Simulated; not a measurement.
# MnI2: exchange against strain, a fit and a prediction

One exchange coupling of MnI2 was computed for several values of isotropic strain. Fit a simple law to all rows but one, and predict the row left out.

Method: PBEsol with U = 4 eV on Mn d; plane-wave spin-polarised DFT, collinear, PAW, exchange couplings from one run's states; PAW set soft_1.

The database entry behind the starting cell has ideal inner coordinates that were not refined, so it need not match the best structure at ambient conditions.

## 1. Starting point

The structure is trigonal, space group P-3m1 (No. 164). Conventional cell: a = 4.160 Å, b = 4.160 Å, c = 6.820 Å, α = 90.00°, β = 90.00°, γ = 120.00°. Nearest to Mn lie 6 I at 2.95 Å. Nearest to I lie 3 Mn at 2.95 Å. Farther neighbours and most contacts between anions are not listed.

## 2. The reference run

Input file input.yaml:

```yaml
crystal:
  lattice:
    - [4.16, 0.0, 0.0]
    - [-2.08, 3.6026656797, 0.0]
    - [0.0, 0.0, 6.82]
  atoms:
    - { symbol: Mn, position: [0.0, 0.0, 0.0], spin: 4.7 }
    - { symbol: I, position: [0.3333333333, 0.6666666667, 0.25] }
    - { symbol: I, position: [0.6666666667, 0.3333333333, 0.75] }
magnetization:
  spin_polarized: true
kpoints:
  mp_grid: { grid: [8, 8, 4] }
  band_path:
    path:
      - [0.0, 0.0, 0.0]
      - [0.5, 0.0, 0.0]
      - [0.3333333333, 0.3333333333, 0.0]
      - [0.0, 0.0, 0.0]
      - [0.0, 0.0, 0.5]
      - [0.5, 0.0, 0.5]
      - [0.3333333333, 0.3333333333, 0.5]
    npoints: 11
hamiltonian:
  xc: pbesol
  hubbard:
    sites: [{ species: Mn, l: d, u_eff: 4.0, starting_ns: occupation_matrices }]
    projectors: ortho-atomic
  pseudopotentials: { kind: paw, paw: { folder: soft_1 }, xc_functional: pbe }
scf:
  occupations: { method: fermi_dirac, width: 0.05 }
  lower_state_search: "off"
output:
  write_bands: true
  eigenstates:
    nscf_kmesh: { grid: [8, 8, 4] }
    top_band: c50
    exchange_couplings: { magnetic: [{ species: Mn }] }
checkpoint:
  read: ground.run
```

Launch:

```
> dft run input.yaml --threads 4 --pin off --max-ram 8192MiB --backend cpu --events-out ev --progress --plain --runs-dir out
```

Numbers of over 12 decimals in the logs are rounded to 6 here.

Log:

```text
[...]
k-point 0 ↑: bands = [... 21 lower, 2.4513, 5.6660, 5.6660, 5.7402, 5.9990, 5.9990, 8.9702, 10.3248, ... 4 higher]
  k-point 1 ↑: bands = [... 21 lower, 2.7100, 5.0044, 5.5888, 5.5888, 6.0895, 6.0895, 9.6215, 10.3891, ... 4 higher]
  k-point 2 ↑: bands = [... 21 lower, 3.2274, 4.1284, 5.5327, 5.5327, 6.1592, 6.1592, 10.2556, 10.3977, ... 4 higher]
  k-point 34 ↓: bands = [... 21 lower, 4.9880, 9.3929, 9.5951, 9.6147, 9.7369, 9.9006, 11.0854, 11.7311, ... 4 higher]
Occupation matrices written to <dir>
[key lines of the parts left out:]
SCF converged after 12 iterations
Magnetization: 5.0000 μB (27.0000 up, 22.0000 down)
Free energy (F): -18733.851855 eV
Fermi energy:    7.489267 eV
```

Run time: 83 s. Hardware: 4 threads of Arm Neoverse V1, shared host; peak memory 1.7 GiB.

The state is ferromagnetic, the couplings are taken by the formula for constrained moments, and E = −Σ J_ij e_i·e_j over ordered pairs of unit vectors. The series follows the Mn–Mn pairs at 4.16 Å that are the strongest in this run. The other runs scale the cell and the atoms with it by 1 + ε, without relaxing, and converge the same order anew.

## 3. The series

| strain ε (%) | J (meV) | mean-field temperature (K) | largest moment (μB) | cheapest rotation on the mesh | gap |
| --- | --- | --- | --- | --- | --- |
| 0 | 0.3726 | 14.9 | 4.65 | negative | open |
| +1 | 0.4014 | 16.4 | 4.68 | negative | open |
| +2 | ? | ? | ? | ? | ? |
| +4 | 0.435 | 18.6 | 4.74 | negative | open |

Not in the table, since the run failed, left the order or spin state, lacked empty bands or strained the cell another way: isotropic strain -2 % (J = 0.268 meV, largest moment 4.60 μB), isotropic strain -4 % (J = 0.0651 meV, largest moment 4.55 μB) and isotropic strain -1 % (J = 0.329 meV, largest moment 4.63 μB). The cheapest rotation is the lowest energy of a small turn of the moments; a negative one marks a state that is not the lowest by its couplings. Wanted: J at strain ε = +2 %.

## 4. The fit

J is a net of several terms, and no law is assured; as a first guess try a power of the distance, |J| ∝ d^(−n), a straight line of ln|J| against ln(1 + ε): ln|J| = a + b ln(1 + ε), with n = −b.

| x = ln(1 + ε) | y = ln\|J\| | x − x̄ | y − ȳ | fit |
| --- | --- | --- | --- | --- |
| 0 | -0.9872 | -0.0164 | -0.0764 | -0.9711 |
| 0.009950 | -0.9128 | -0.00644 | -0.00198 | -0.9345 |
| 0.03922 | -0.8324 | 0.0228 | 0.0784 | -0.8269 |

With x̄ = 0.01639 and ȳ = -0.9108, least squares gives b = Σ(x − x̄)(y − ȳ)/Σ(x − x̄)² = 3.675 and a = ȳ − b x̄ = -0.9711. At x = 0.01980 the line gives y = -0.8983, so J = 0.407 meV.

## 5. What came out

- J predicted by the fit: 0.407 meV
- J of the withheld run: 0.420 meV
- mean-field temperature of the withheld run: 17.5 K
- largest moment of the withheld run: 4.70 μB
- its cheapest rotation and gap: negative, open

In words: The fit predicts 0.407 meV, and the withheld run gave 0.420 meV: a miss of 3.1 %. The line holds the rows used within 3 % of J. The mean exponent is n = -3.7; between neighbouring rows it runs from -7.5 to -2.7. This coupling grows as the lattice expands, against what falling overlap alone would give. In 4 of the 4 runs the program gave no Tyablikov temperature (state not lowest). In every row the state is not the lowest by its own couplings, so another order may lie lower. Where the cheapest rotation is negative the state is not the lowest by its own couplings, or nearly so, and the mean-field temperature can be that of another order; the fit is made on J alone.

To bear in mind: Leaving out the upper third of the empty bands moves the rigid couplings by up to 31 % in these runs, a measure of how firm the rows are. Computed site moments are counted inside spheres whose size follows the cell. Atoms were strained with the cell and not relaxed. Temperatures are mean-field values for classical spins, which lie above the model's own transition. Against total energies, these couplings put the other orders at 2.1 meV («antiferro q=(0,1/2,0) +−», self-consistent 2.2) a magnetic atom above «ferro +» (free energies at a smearing of 0.05 eV; pairs out to 10.8 Å, the last 1 Å of which moves the sums by up to 0.14 meV; q in fractions of the reciprocal vectors of the smallest cell). Leaving out the upper third of the empty bands moves the rigid couplings of this run by 31 % of the largest, so the sums are far from converged. The cell is a database entry; whether it is the phase that this substance takes at low temperature was not checked, so the results belong to this structure alone. The program's own search for lower states was off in the run that this rests on.

[Logs and program files are shortened in this print: banners, set-up blocks, solver, clock and traceback lines can be left out without a mark of their own.]

[Logs are printed without paths, hosts, clocks, repeated set-up lines and the standing remarks that a program may print on its own settings, such as how far it seeks lower states.]

[Hosts, paths, dates, database ids (printed as entryN), source tags and the programs' standing remarks are cut or masked in the printed files.]

[Where a cell is said to come from a database of computed structures, the database is the Materials Project.]
